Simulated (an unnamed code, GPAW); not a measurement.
# Accuracy in the optics of PbO2 (model structure), part 2 of 2

Aim: to see which settings the spectrum of PbO2 (model structure) depends on. The structure is a model built here, which may or may not match a known phase. The cell is first relaxed with the unnamed code.

GPAW 26.7.0; DFT, PBE, plane-wave PAW (GPAW data sets), scalar-relativistic, RPA, optical limit.

So far. Step 6 (Fewer bands): The static polarisability goes from 2.01 to 1.95 Å. Step 7 (Tetrahedron sum): The static polarisability goes from 2.01 to 2.15 Å and the strongest peak goes from 6.85 to 6.89 eV.

## Step 8: Local-field cutoff, 100 eV

The size of the dielectric matrix is changed.

Contents of df.py:

```python
from gpaw.response.df import DielectricFunction

df = DielectricFunction('full.gpw', frequencies={'type': 'nonlinear', 'domega0': 0.03, 'omega2': 8},
                        ecut=100,
                        eta=0.2,
                        nbands=47,
                        truncation='2D',
                        txt='df.txt')
for direction in ['z']:
    df.get_polarizability(xc='RPA', direction=direction, filename=f'df_{direction}.csv')
```

Started as:

```sh
> OMP_NUM_THREADS=1 python df.py
```

Numbers of over 12 decimals in the logs are rounded to 6 here.

Log:

```text
Using integrator: PointIntegrator
NonLinearFrequencyDescriptor(from 0.000 to 43.235 eV, 446 points)
Nonperiodic BCs:  [False False  True]
Using integrator: PointIntegrator
NonLinearFrequencyDescriptor(from 0.000 to 43.235 eV, 446 points)
Nonperiodic BCs:  [False False  True]

Calculating chi0 body with:
    Ground state adapter containing:
    Number of spins: 1
    Number of kpoints: 576
    Number of irreducible kpoints: 61
    Number of completely occupied states: 13
    Number of partially occupied states: 13

    Linear response parametrization:
    q_c: [0.0, 0.0, 0.0]
[...]
Calculating chi0 optical extensions with:
    Ground state adapter containing:
    Number of spins: 1
    Number of kpoints: 576
    Number of irreducible kpoints: 61
    Number of completely occupied states: 13
    Number of partially occupied states: 13

    Linear response parametrization:
    Number of frequency points: 446
    Planewave cutoff: 100.0
    Number of bands: 47
    Number of planewaves: 419
    Broadening (eta): 0.2
Integrating chi0 head and wings.

Symmetries of q_c:
    Direct symmetries (Uq -> q): 6
    Indirect symmetries (TUq -> q): 6
In total 12 allowed symmetries.

61 groups of equivalent kpoints. 89.409722% reduction.

Integral kind: spectral function wings
```

The Im polarisability per area has structure finer than the step of the table below, so its rows give means over 0.5 eV, whole bins alone (the curve runs from 0 to 21.8 eV). Peaks (eV: height): base run 16.75: 0.321, 18.27: 0.328; local-field cutoff, 100 eV 16.75: 0.315, 18.27: 0.325.

The runs together. The Im polarisability per area by photon energy; means over each step:

```tsv
photon energy (eV)	base run (Å)	local-field cutoff, 100 eV (Å)
0.5	5.1e-4	4.8e-4
1.0	0.00127	0.00120
1.5	0.00372	0.00347
2.0	0.0117	0.0108
2.5	0.0175	0.0160
3.0	0.0222	0.0200
3.5	0.0256	0.0258
4.0	0.0128	0.0133
4.5	0.0131	0.0128
5.0	0.0139	0.0135
5.5	0.0130	0.0126
6.0	0.0131	0.0127
6.5	0.0196	0.0180
7.0	0.0380	0.0351
7.5	0.0603	0.0571
8.0	0.0749	0.0710
8.5	0.103	0.103
9.0	0.0914	0.0937
9.5	0.0916	0.0940
10.0	0.0821	0.0833
10.5	0.0784	0.0796
11.0	0.0762	0.0772
11.5	0.0845	0.0856
12.0	0.103	0.105
12.5	0.114	0.117
13.0	0.108	0.109
13.5	0.0916	0.0917
14.0	0.0939	0.0937
14.5	0.115	0.114
15.0	0.132	0.130
15.5	0.171	0.164
16.0	0.245	0.235
16.5	0.307	0.304
17.0	0.297	0.292
17.5	0.228	0.227
18.0	0.280	0.276
18.5	0.314	0.312
19.0	0.299	0.297
19.5	0.298	0.295
20.0	0.301	0.299
20.5	0.302	0.298
21.0	0.291	0.286
21.5	0.268	0.266
```

## Step 9: Coarser mesh, 18×18×1

The spectrum is a sum over the zone, so the mesh is the first thing to converge.

This step: DFT, PBE, plane-wave PAW (GPAW data sets), scalar-relativistic, bands at fixed density (GPAW 26.7.0).

Contents of nscf.py:

```python
from ase.dft.bandgap import bandgap
from gpaw import GPAW, FermiDirac

calc = GPAW('gs.gpw').fixed_density(kpts={'size': (18, 18, 1), 'gamma': True}, nbands=53, convergence={'bands': 47},
                                    occupations=FermiDirac(0.001), txt='nscf.txt')
print('gap (eV)', bandgap(calc, output=None)[0])
print('direct gap (eV)', bandgap(calc, direct=True, output=None)[0])
print('top band over the Fermi level (eV)', min(calc.get_eigenvalues(kpt=k)[46] for k in range(len(calc.get_ibz_k_points()))) - calc.get_fermi_level())
calc.write('full.gpw', mode='all')
```

Started as:

```sh
> OMP_NUM_THREADS=1 python nscf.py
```

Log:

```text
Diagonalizing LCAO Hamiltonian
Converting LCAO to pw mode
convergence criteria:
- Maximum integral of absolute [eigenst]ate change: 4e-08 eV^2 / valence electron
maximum number of iterations: 150

SCF iterations
|iter     |      energy | eigst |  dens |
|iter:   1||             | +3.49 |       |
|iter:   2||             | +2.12 |       |
|iter:   3||             | +1.24 |       |
[...]
|iter:  15||             | -6.75 |       |
|iter:  16||             | -7.27 |       |
|iter:  17||             | -7.70c|       |
SCF steps: 17
  __  _  _
 | _ |_)|_||  |
 |__||  | ||/\| - 26.7.0

Versions:
  Python: 3.12.14
  ASE:    3.29.0
  Numpy:  2.5.5
  Scipy:  1.18.1
  Libxc:  7.0.0

Input parameters:
  mode=PW(ecut=450.000000),
  convergence={'bands': 47},
  gpts=array([18, 18, 90]),
  kpts=MonkhorstPack(size=(18, 18, 1), gamma=True),
  maxiter=150,
  nbands=53,
  occupations=Occupations(name='fermi-dirac', width=0.001, fixmagmom=False),
  parallel={},
  xc=XC(name='PBE')

--- standard output ---
gap (eV) 1.277426
direct gap (eV) 1.617351
top band over the Fermi level (eV) 22.070681
```

This step gave:

- gap on the k-mesh: 1.277 eV

## Step 10: Dielectric function on the coarser mesh, 18×18×1

A change of the response mesh tests the sum over the zone.

This step: DFT, PBE, plane-wave PAW (GPAW data sets), scalar-relativistic, RPA, optical limit (GPAW 26.7.0).

Contents of df.py:

```python
from gpaw.response.df import DielectricFunction

df = DielectricFunction('full.gpw', frequencies={'type': 'nonlinear', 'domega0': 0.03, 'omega2': 8},
                        ecut=50,
                        eta=0.2,
                        nbands=47,
                        truncation='2D',
                        txt='df.txt')
for direction in ['x']:
    df.get_polarizability(xc='RPA', direction=direction, filename=f'df_{direction}.csv')
```

Started as:

```sh
> OMP_NUM_THREADS=1 python df.py
```

Log:

```text
Using integrator: PointIntegrator
NonLinearFrequencyDescriptor(from 0.000 to 43.235 eV, 446 points)
Nonperiodic BCs:  [False False  True]
Using integrator: PointIntegrator
NonLinearFrequencyDescriptor(from 0.000 to 43.235 eV, 446 points)
Nonperiodic BCs:  [False False  True]

Calculating chi0 body with:
    Ground state adapter containing:
    Number of spins: 1
    Number of kpoints: 324
    Number of irreducible kpoints: 37
    Number of completely occupied states: 13
    Number of partially occupied states: 13

    Linear response parametrization:
    q_c: [0.0, 0.0, 0.0]
[...]
Calculating chi0 optical extensions with:
    Ground state adapter containing:
    Number of spins: 1
    Number of kpoints: 324
    Number of irreducible kpoints: 37
    Number of completely occupied states: 13
    Number of partially occupied states: 13

    Linear response parametrization:
    Number of frequency points: 446
    Planewave cutoff: 50.0
    Number of bands: 47
    Number of planewaves: 123
    Broadening (eta): 0.2
Integrating chi0 head and wings.

Symmetries of q_c:
    Direct symmetries (Uq -> q): 6
    Indirect symmetries (TUq -> q): 6
In total 12 allowed symmetries.

37 groups of equivalent kpoints. 88.580247% reduction.

Integral kind: spectral function wings
```

Numbers from this step:

| Item | Value |
| --- | --- |
| static polarisability along x | 2.012 Å |
| strongest absorbance peak | 6.858 eV |
| peak absorbance | 15.37 % |

The runs together. The absorbance of the free sheet by photon energy; read off at these points:

```tsv
photon energy (eV)	base run (%)	dielectric function on the coarser mesh, 18×18×1 (%)
0.00	0	0
0.50	0.00809	0.00809
1.00	0.0396	0.0396
1.50	0.149	0.149
2.00	0.603	0.604
2.50	2.32	2.29
3.00	3.49	3.69
3.50	3.61	3.77
4.00	3.37	3.43
4.50	3.74	3.82
5.00	4.25	4.41
5.50	6.76	6.93
6.00	9.15	9.05
6.50	10.3	10.4
6.87	15.2	15.3
7.00	13.3	13.2
7.50	6.19	5.96
8.00	4.24	4.11
8.50	3.69	3.56
9.00	3.44	3.49
9.50	3.13	3.07
10.00	4.24	4.23
10.50	4.81	4.87
11.00	6.11	6.14
11.33	7.20	7.17
11.40	7.18	7.25
11.50	6.97	7.06
12.00	5.37	5.40
12.50	4.49	4.53
13.00	4.51	4.50
13.50	4.91	4.88
14.00	5.23	5.26
14.50	4.65	4.62
15.00	4.62	4.67
15.50	3.67	3.69
16.00	3.09	3.05
16.50	2.89	2.85
17.00	2.86	2.97
17.50	3.53	3.50
18.00	3.79	3.73
18.50	3.71	3.74
19.00	3.44	3.39
19.50	3.14	3.17
20.00	3.20	3.17
20.50	3.28	3.29
21.00	3.50	3.51
21.50	3.92	3.94
```

The static polarisability stays at 2.01 Å and the strongest peak hardly moves (6.850 to 6.858 eV).

## Step 11: Runs side by side

Missteps, static runs and runs along another axis are left out of this table.

Results by setting:

```tsv
no.	run	static polarisability along x (Å)
1	dielectric function, RPA	2.013
2	fewer bands	1.954
3	tetrahedron sum	2.146
4	dielectric function on the coarser mesh, 18×18×1	2.012
```

## Step 12: Outcome

```
static polarisability along x : 2.01 Å
strongest absorbance peak     : 6.85 eV
peak absorbance               : 15.2 %
```

**Reading.** The static polarisability moves most in “tetrahedron sum” (+7 %) and “fewer bands” (-3 %). It changes by under 1 % in “dielectric function on the coarser mesh, 18×18×1”. In the base run the highest peak of the absorbance is 15.2 % of normally incident light, at 6.85 eV (E ∥ x, up to 22 eV). Across the runs of step 11 the static polarisability along x runs from 1.95 Å (fewer bands) to 2.15 Å (tetrahedron sum). Excitons and phonon-assisted transitions are missing; PBE gaps are as a rule too small, which pulls the onset down and the polarisability up, while the missing spin-orbit coupling works the other way with such heavy atoms. Spin-orbit coupling is left out although heavy atoms are present. The sum runs over mesh points, so small or evenly spaced maxima can still be ripples of the mesh. The curves end at 22 eV, about where the summed bands run out. GPAW gives the polarisability directly, with the Coulomb interaction cut off across the sheet. In this version of GPAW the matrix elements of the optical limit are incomplete, which can lower ε − 1 by up to a tenth where first-row anions or d states rule, and shift it by more in d metals.

[Machine, clock and banner lines and Python warnings are left out of the logs.]

[Logs are printed without paths, hosts, clocks, repeated set-up lines and the standing remarks that a program may print on its own settings, such as how far it seeks lower states.]

[Hosts, paths, dates, database ids (printed as entryN), source tags and the programs' standing remarks are cut or masked in the printed files.]
